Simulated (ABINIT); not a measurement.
# K2Te (Fm-3m): Bethe-Salpeter spectra with ABINIT, part 2 of 3

Aim: the absorption spectrum of K2Te (Fm-3m) with electron-hole interaction, and what each part of the kernel does.

ABINIT 10.8.3; LDA and many-body steps on it, plane waves. Known limits of the many-body steps: not at the basis limit; exchange with frozen shells missing; no spin-orbit coupling; coarse k mesh; bindings not settled in the k mesh.

So far. Step 5 (Excitons): The lowest state lies at 2.878 eV, 0.670 eV under the direct gap. Step 6 (Triplet (no exchange term)): The lowest triplet lies at 2.802 eV; without spin-orbit coupling triplets are dark, so no spectrum is read.

The database entry behind the starting cell differs from later determinations by our own check (0.1 to 0.3 % short, probably kX units), so it need not match the best structure at ambient conditions.

### 7. Beyond Tamm-Dancoff

Level of this step: Bethe-Salpeter equation on LDA with a scissors shift, plane waves, norm-conserving pseudopotentials (ABINIT).

File run.abi:

```
acell 3*1.0 Angstrom
rprim 
  -0.000000000000 4.076000000000 4.076000000000
  4.076000000000 -0.000000000000 4.076000000000
  4.076000000000 4.076000000000 -0.000000000000
ntypat 2
znucl 19 52
natom 3
typat 1 1 2
xred 
  0.250000000000 0.250000000000 0.250000000000
  0.750000000000 0.750000000000 0.750000000000
  0.000000000000 0.000000000000 0.000000000000
pp_dirpath "pseudos"
pseudos "K.upf, Te.upf"
ecut 34
ngkpt 2 2 2
nshiftk 1
shiftk 0 0 0
kptopt 1
chksymbreak 0
istwfk *1
occopt 1
irdwfk 1
optdriver 99
bs_calctype 1
mbpt_sciss 1.529 eV
bs_loband 15
nband 21
bs_exchange_term 1
bs_coulomb_term 11
bs_coupling 1
bs_algorithm 1
bs_freq_mesh 0 8 0.05 eV
zcut 0.15 eV
ecuteps 3.6
ecutwfn 17
inclvkb 2
irdscr 1
indata_prefix "in"
outdata_prefix "out"
tmpdata_prefix "tmp"
```

Launch:

```console
> OMP_NUM_THREADS=1 mpirun -n 4 abinit run.abi > log
```

Numbers of over 12 decimals in the logs are rounded to 6 here.

Output:

```text
.Version 10.8.3 of ABINIT. v10.8.2 released Aug 2026.

 Symmetries : space group Fm -3 m (#225); Bravais cF (face-center cubic)
[... echo of the input left out ...]
== DATASET  1 ==================================================================
-   mpi_nproc: 4, omp_nthreads: 1 (-1 if OMP is not activated)

--- !DatasetInfo
iteration_state: {dtset: 1, }
dimensions: {natom: 3, nkpt: 3, mband: 21, nsppol: 1, nspinor: 1, nspden: 1, mpw: 3119, }
cutoff_energies: {ecut:  17.0, pawecutdg:  -1.0, }
electrons: {nelect:   3.40000000E+01, charge:   0.00000000E+00, occopt:   1.00000000E+00, tsmear:   1.00000000E-02, }

 Exciton: Calculation of dielectric properties by solving the Bethe-Salpeter equation
 in frequency domain and reciprocal space on a transitions basis set.
 Based on a program developed by L. Reining, V. Olevano, F. Sottile,
 S. Albrecht, and G. Onida. Incorporated in ABINIT by M. Giantomassi.

.Using double precision arithmetic ; gwpc =  8

[... cell and pseudopotentials left out ...]
--------------------------------------------------------------------------------

 ==== K-mesh for the wavefunctions ====
 Number of points in the irreducible wedge :     3
[... list of points left out ...]
 Together with 48 symmetry operations and time-reversal symmetry
 yields     8 points in the full Brillouin Zone.

 ==== Q-mesh for the screening function ====
 Number of points in the irreducible wedge :     3
[... list of points left out ...]
 Together with 48 symmetry operations and time-reversal symmetry
 yields     8 points in the full Brillouin Zone.

 vcoul_init : cutoff-mode = AUXILIARY_FUNCTION
 q-points for optical limit:   1
     1)      0.000010    0.000020    0.000030
 setmesh: FFT mesh size selected  =    30x   30x   30
[...]
q = (  1.415541  0.000000  0.000000) [r.l.u.]
 q = (  0.000000  1.415541  0.000000) [r.l.u.]
 q = (  0.000000  0.000000  1.415541) [r.l.u.]
 q = (  0.000000  1.225895  1.225895) [r.l.u.]
 q = (  1.225895  0.000000  1.225895) [r.l.u.]
 q = (  1.225895  1.225895  0.000000) [r.l.u.]
 Number of electrons calculated from density =   33.8849; Expected =   34.0000
 average of density, n =  0.037075
 r_s =    1.8604
 omega_plasma =   18.5735 [eV]

. Writing resonant excitonic Hamiltonian on file out_BSR; file size=   0.00 [Gb].
. Writing coupling excitonic Hamiltonian on file out_BSC; file size=   0.00 [Gb].
. Direct diagonalization of the full excitonic Hamiltonian, Matrix size= 192
. Using LAPACK sequential version to solve FHv = ev with H positive definite.
 First excitonic eigenvalue:    2.89 [eV].
 Last  excitonic eigenvalue:    8.57 [eV].

 GW  direct gap       3.55  0.00 [eV]
 EXC direct gap       2.89  0.00 [eV]
 EXC binding energy   0.66  0.00 [eV]

 Excitonic eigenvalues up to the GW energy gap [eV]
 97 (  2.89  0.00)
 98 (  2.89  0.00)
 99 (  2.89  0.00)

 Macroscopic dielectric function:
 omega [eV] <KS_RPA_nlf>  <GW_RPA_nlf>  <BSE>
   0.0000   5.3966   0.0000   3.8747   0.0000   4.2786  -0.0000
   0.0500   5.3982   0.0097   3.8751   0.0022   4.2793   0.0041
   0.1000   5.4030   0.0194   3.8762   0.0044   4.2813   0.0083
[...]
0.4000   5.5010   0.0824   3.8985   0.0181   4.3231   0.0343
   0.4500   5.5298   0.0944   3.9049   0.0205   4.3352   0.0389

 Writing KS-RPA macroscopic dielectric function without local fields to file: out_RPA_NLF_MDF
 Writing GW-RPA macroscopic dielectric function without local fields to file: out_GW_NLF_MDF
 Writing EXC Macroscopic dielectric function to file: out_EXC_MDF

== END DATASET(S) ==============================================================
================================================================================

 -outvars: echo values of variables after computation  --------
           etotal      0.0000000000E+00
            nband          21
             nkpt           3
          spgroup         225
 [... the other variables as echoed above ...]

 Calculation completed.
```

This step gave:

```
direct gap of the transition levels              : 3.549 eV
transitions in the window                        : 96
lowest state                                     : 2.89 eV
binding of the lowest state below the direct gap : 0.6585 eV
Coulomb term of one mesh cell                    : 0.7712 eV
```

The binding is 0.85 times the screened Coulomb term of one mesh cell (0.77 eV), so it is not shown settled.

The lowest state lies at 2.890 eV, 0.659 eV under the direct gap.

The ε₂ has structure finer than the step of the table below, so its rows give means over 0.25 eV, whole bins alone (the curve runs from 0 to 7.95 eV). Peaks (eV: height): BSE 2.900: 17.3, 4.800: 8.70, 5.650: 6.47; no electron-hole interaction 3.550: 13.7, 5.300: 15, 6.400: 6.97; Kohn-Sham, no shift 2.000: 13.4, 3.800: 15.2, 4.850: 6.85.

Mean over the three Cartesian directions of q; broadening 0.15 eV; transition window only. Limits: finite bands, cutoff and mesh; exchange with frozen shells missing; no spin-orbit coupling; coarse k mesh; exciton not shown settled in the k mesh. ε₂ against photon energy; means over each step:

| photon energy (eV) | BSE | no electron-hole interaction | Kohn-Sham, no shift |
| --- | --- | --- | --- |
| 0.25 | 0.0211 | 0.0112 | 0.0499 |
| 0.50 | 0.0438 | 0.0229 | 0.108 |
| 0.75 | 0.0704 | 0.0358 | 0.187 |
| 1.00 | 0.104 | 0.0506 | 0.312 |
| 1.25 | 0.149 | 0.0684 | 0.555 |
| 1.50 | 0.216 | 0.0909 | 1.18 |
| 1.75 | 0.326 | 0.121 | 3.75 |
| 2.00 | 0.531 | 0.163 | 11.1 |
| 2.25 | 1.00 | 0.228 | 4.90 |
| 2.50 | 2.56 | 0.338 | 1.79 |
| 2.75 | 10.2 | 0.553 | 1.84 |
| 3.00 | 11.4 | 1.09 | 3.50 |
| 3.25 | 3.05 | 3.21 | 2.48 |
| 3.50 | 1.48 | 10.7 | 4.22 |
| 3.75 | 1.81 | 5.79 | 12.3 |
| 4.00 | 2.64 | 1.93 | 9.11 |
| 4.25 | 1.97 | 1.75 | 6.54 |
| 4.50 | 4.39 | 3.43 | 3.57 |
| 4.75 | 7.95 | 2.58 | 5.03 |
| 5.00 | 6.56 | 3.73 | 4.47 |
| 5.25 | 4.47 | 11.6 | 1.44 |
| 5.50 | 4.18 | 9.62 | 1.13 |
| 5.75 | 5.11 | 7.06 | 0.885 |
| 6.00 | 1.89 | 3.66 | 0.455 |
| 6.25 | 0.861 | 4.67 | 0.571 |
| 6.50 | 0.935 | 4.97 | 0.819 |
| 6.75 | 0.798 | 1.60 | 0.315 |
| 7.00 | 0.414 | 1.11 | 0.161 |
| 7.25 | 0.528 | 0.970 | 0.111 |
| 7.50 | 0.726 | 0.479 | 0.0857 |
| 7.75 | 0.272 | 0.530 | 0.0695 |

### 8. Model screening

run.abi, as its differences from that of step 7:

```diff
@@ -28,8 +28,8 @@
 bs_loband 15
-nband 21
+nband 26
 bs_exchange_term 1
-bs_coulomb_term 11
-bs_coupling 1
-bs_algorithm 1
-bs_freq_mesh 0 8 0.05 eV
+bs_coulomb_term 21
+bs_coupling 0
+bs_algorithm 2
+bs_freq_mesh 0 10 0.1 eV
 zcut 0.15 eV
@@ -38,3 +38,6 @@
 inclvkb 2
-irdscr 1
+mdf_epsinf 5.16
+irdden 1
+bs_haydock_niter 300
+bs_haydock_tol -0.02 0
 indata_prefix "in"
```

Output:

```text
.Version 10.8.3 of ABINIT. v10.8.2 released Aug 2026.

 Symmetries : space group Fm -3 m (#225); Bravais cF (face-center cubic)
[... echo of the input left out ...]
== DATASET  1 ==================================================================
-   mpi_nproc: 4, omp_nthreads: 1 (-1 if OMP is not activated)

--- !DatasetInfo
iteration_state: {dtset: 1, }
dimensions: {natom: 3, nkpt: 3, mband: 26, nsppol: 1, nspinor: 1, nspden: 1, mpw: 3119, }
cutoff_energies: {ecut:  17.0, pawecutdg:  -1.0, }
[...]
0.1000   5.9114   0.0197   4.2927   0.0046   4.6743   0.0075
   0.2000   5.9308   0.0399   4.2973   0.0093   4.6818   0.0151
[...]
0.8000   6.3740   0.2071   4.3928   0.0399   4.8402   0.0679
   0.9000   6.5221   0.2532   4.4212   0.0459   4.8886   0.0791

== END DATASET(S) ==============================================================
================================================================================

 -outvars: echo values of variables after computation  --------
           etotal      0.0000000000E+00
            nband          26
             nkpt           3
          spgroup         225
 [... the other variables as echoed above ...]

 Calculation completed.
```

This step gave:

```yaml
direct_gap_of_the_transition_levels: 3.549 eV
transitions_in_the_window: 216
coulomb_term_of_one_mesh_cell: 0.7712 eV
```

### 9. Empty states on the mesh, 4×4×4 mesh, 32 bands

This step: DFT, LDA, plane waves, norm-conserving pseudopotentials.

File run.abi:

```
acell 3*1.0 Angstrom
rprim 
  -0.000000000000 4.076000000000 4.076000000000
  4.076000000000 -0.000000000000 4.076000000000
  4.076000000000 4.076000000000 -0.000000000000
ntypat 2
znucl 19 52
natom 3
typat 1 1 2
xred 
  0.250000000000 0.250000000000 0.250000000000
  0.750000000000 0.750000000000 0.750000000000
  0.000000000000 0.000000000000 0.000000000000
pp_dirpath "pseudos"
pseudos "K.upf, Te.upf"
ecut 34
ngkpt 4 4 4
nshiftk 1
shiftk 0.11 0.21 0.31
kptopt 3
chksymbreak 0
iscf -2
irdden 1
istwfk *1
nband 32
nbdbuf 4
tolwfr 1e-09
nstep 60
prtvol 0
indata_prefix "in"
outdata_prefix "out"
tmpdata_prefix "tmp"
```

Output:

```text
.Version 10.8.3 of ABINIT. v10.8.2 released Aug 2026.

 Symmetries : space group Fm -3 m (#225); Bravais cF (face-center cubic)
[... echo of the input left out ...]
== DATASET  1 ==================================================================
-   mpi_nproc: 4, omp_nthreads: 1 (-1 if OMP is not activated)

--- !DatasetInfo
iteration_state: {dtset: 1, }
dimensions: {natom: 3, nkpt: 64, mband: 32, nsppol: 1, nspinor: 1, nspden: 1, mpw: 8675, }
cutoff_energies: {ecut:  34.0, pawecutdg:  -1.0, }
[...]
0.02887    0.10681    0.20838    0.20981    0.26199    0.26566    0.26643    0.27959
   0.28257    0.28441    0.35439    0.35557    0.35628    0.39593    0.39714    0.40213
 prteigrs : prtvol=0 or 1, do not print more k-points.

== END DATASET(S) ==============================================================
================================================================================

 -outvars: echo values of variables after computation  --------
            nband          32
             nkpt          64
          spgroup         225
 [... the other variables as echoed above ...]

 Calculation completed.
```

Numbers from this step:

| Property | Result |
| --- | --- |
| gap | 2.065 eV |
| k of the valence top | -0.4725, 0.0525, 0.0775 |
| k of the conduction bottom | 0.0275, 0.0525, 0.0775 |
| least direct gap | 2.121 eV |
| k points computed | 64 |
| lowest point of the top converged band, above the valence top | 8.409 eV |

On this mesh the gap is 2.065 eV.

### 10. Denser, shifted k mesh (4×4×4)

This step: Bethe-Salpeter equation on LDA with a scissors shift, plane waves, norm-conserving pseudopotentials.

run.abi, as its differences from that of step 9:

```diff
@@ -21,10 +21,23 @@
 chksymbreak 0
-iscf -2
+istwfk *1
+occopt 1
+irdwfk 1
+optdriver 99
+bs_calctype 1
+mbpt_sciss 1.529 eV
+bs_loband 15
+nband 26
+bs_exchange_term 1
+bs_coulomb_term 21
+bs_coupling 0
+bs_algorithm 2
+bs_freq_mesh 0 10 0.1 eV
+zcut 0.15 eV
+ecuteps 3
+ecutwfn 17
+inclvkb 2
+mdf_epsinf 5.16
 irdden 1
-istwfk *1
-nband 32
-nbdbuf 4
-tolwfr 1e-09
-nstep 60
-prtvol 0
+bs_haydock_niter 300
+bs_haydock_tol -0.02 0
 indata_prefix "in"
```

Output:

```text
.Version 10.8.3 of ABINIT. v10.8.2 released Aug 2026.

 Symmetries : space group Fm -3 m (#225); Bravais cF (face-center cubic)
[... echo of the input left out ...]
== DATASET  1 ==================================================================
-   mpi_nproc: 4, omp_nthreads: 1 (-1 if OMP is not activated)

--- !DatasetInfo
iteration_state: {dtset: 1, }
dimensions: {natom: 3, nkpt: 64, mband: 26, nsppol: 1, nspinor: 1, nspden: 1, mpw: 3075, }
cutoff_energies: {ecut:  17.0, pawecutdg:  -1.0, }
[...]
0.1000   3.7951   0.0055   3.0499   0.0019   3.1847   0.0025
   0.2000   3.8006   0.0112   3.0518   0.0038   3.1872   0.0051
[...]
0.8000   3.9181   0.0507   3.0905   0.0159   3.2394   0.0217
   0.9000   3.9543   0.0593   3.1018   0.0181   3.2548   0.0248

== END DATASET(S) ==============================================================
================================================================================

 -outvars: echo values of variables after computation  --------
           etotal      0.0000000000E+00
            nband          26
             nkpt          64
          spgroup         225
 [... the other variables as echoed above ...]

 Calculation completed.
```

This step gave:

```yaml
direct_gap_of_the_transition_levels: 3.649 eV
transitions_in_the_window: 1728
coulomb_term_of_one_mesh_cell: 0.3856 eV
```

### 11. Empty states on the mesh, 4×4×4 mesh, 32 bands

This step: DFT, LDA, plane waves, norm-conserving pseudopotentials.

run.abi, as its differences from that of step 10:

```diff
@@ -21,23 +21,10 @@
 chksymbreak 0
+iscf -2
+irdden 1
 istwfk *1
-occopt 1
-irdwfk 1
-optdriver 99
-bs_calctype 1
-mbpt_sciss 1.529 eV
-bs_loband 15
-nband 26
-bs_exchange_term 1
-bs_coulomb_term 21
-bs_coupling 0
-bs_algorithm 2
-bs_freq_mesh 0 10 0.1 eV
-zcut 0.15 eV
-ecuteps 3
-ecutwfn 17
-inclvkb 2
-mdf_epsinf 5.16
-irdden 1
-bs_haydock_niter 300
-bs_haydock_tol -0.02 0
+nband 32
+nbdbuf 4
+tolwfr 1e-09
+nstep 60
+prtvol 0
 indata_prefix "in"
```

Output:

```text
.Version 10.8.3 of ABINIT. v10.8.2 released Aug 2026.

 Symmetries : space group Fm -3 m (#225); Bravais cF (face-center cubic)
[... echo of the input left out ...]
== DATASET  1 ==================================================================
-   mpi_nproc: 4, omp_nthreads: 1 (-1 if OMP is not activated)

--- !DatasetInfo
iteration_state: {dtset: 1, }
dimensions: {natom: 3, nkpt: 64, mband: 32, nsppol: 1, nspinor: 1, nspden: 1, mpw: 8675, }
cutoff_energies: {ecut:  34.0, pawecutdg:  -1.0, }
[...]
0.02887    0.10681    0.20838    0.20981    0.26199    0.26566    0.26643    0.27959
   0.28257    0.28441    0.35439    0.35557    0.35628    0.39593    0.39714    0.40213
 prteigrs : prtvol=0 or 1, do not print more k-points.

== END DATASET(S) ==============================================================
================================================================================

 -outvars: echo values of variables after computation  --------
            nband          32
             nkpt          64
          spgroup         225
 [... the other variables as echoed above ...]

 Calculation completed.
```

Numbers from this step:

```
gap                                                           : 2.065 eV
k of the valence top                                          : -0.4725, 0.0525, 0.0775
k of the conduction bottom                                    : 0.0275, 0.0525, 0.0775
least direct gap                                              : 2.121 eV
k points computed                                             : 64
lowest point of the top converged band, above the valence top : 8.409 eV
```

On this mesh the gap is 2.065 eV.

### 12. Denser, shifted k mesh (4×4×4)

This step: Bethe-Salpeter equation on LDA with a scissors shift, plane waves, norm-conserving pseudopotentials.

run.abi, as its differences from that of step 11:

```diff
@@ -21,10 +21,23 @@
 chksymbreak 0
-iscf -2
+istwfk *1
+occopt 1
+irdwfk 1
+optdriver 99
+bs_calctype 1
+mbpt_sciss 1.529 eV
+bs_loband 15
+nband 26
+bs_exchange_term 1
+bs_coulomb_term 21
+bs_coupling 0
+bs_algorithm 2
+bs_freq_mesh 0 10 0.1 eV
+zcut 0.15 eV
+ecuteps 3
+ecutwfn 17
+inclvkb 2
+mdf_epsinf 5.16
 irdden 1
-istwfk *1
-nband 32
-nbdbuf 4
-tolwfr 1e-09
-nstep 60
-prtvol 0
+bs_haydock_niter 300
+bs_haydock_tol -0.02 0
 indata_prefix "in"
```

Output:

```text
.Version 10.8.3 of ABINIT. v10.8.2 released Aug 2026.

 Symmetries : space group Fm -3 m (#225); Bravais cF (face-center cubic)
[... echo of the input left out ...]
== DATASET  1 ==================================================================
-   mpi_nproc: 4, omp_nthreads: 1 (-1 if OMP is not activated)

--- !DatasetInfo
iteration_state: {dtset: 1, }
dimensions: {natom: 3, nkpt: 64, mband: 26, nsppol: 1, nspinor: 1, nspden: 1, mpw: 3075, }
cutoff_energies: {ecut:  17.0, pawecutdg:  -1.0, }
[...]
0.1000   3.7951   0.0055   3.0499   0.0019   3.1847   0.0025
   0.2000   3.8006   0.0112   3.0518   0.0038   3.1872   0.0051
[...]
0.8000   3.9181   0.0507   3.0905   0.0159   3.2394   0.0217
   0.9000   3.9543   0.0593   3.1018   0.0181   3.2548   0.0248

== END DATASET(S) ==============================================================
================================================================================

 -outvars: echo values of variables after computation  --------
           etotal      0.0000000000E+00
            nband          26
             nkpt          64
          spgroup         225
 [... the other variables as echoed above ...]

 Calculation completed.
```

Numbers from this step:

- direct gap of the transition levels: 3.649 eV
- transitions in the window: 1728
- Coulomb term of one mesh cell: 0.3856 eV

(Part 2 of 3 ends here.)

[Paths, hosts, dates, memory and timing lines, banners, echoed tables and standing remarks are left out of the program output.]

[Logs are printed without paths, hosts, clocks, repeated set-up lines and the standing remarks that a program may print on its own settings, such as how far it seeks lower states.]

[Runs of the session that timed out or met a known fault of the program may be left out.]

[Hosts, paths, dates, database ids (printed as entryN), source tags and the programs' standing remarks are cut or masked in the printed files.]

[G0W0 gaps are taken among the corrected bands and points alone; a level outside them can change the order at an edge.]

[Where the unnamed code stands beside ABINIT at settings called matched, ABINIT's density can come from a denser mesh and the files from another edition; pairs whose starting gaps differed by over 0.03 eV were left out, so agreement reads better than it is.]
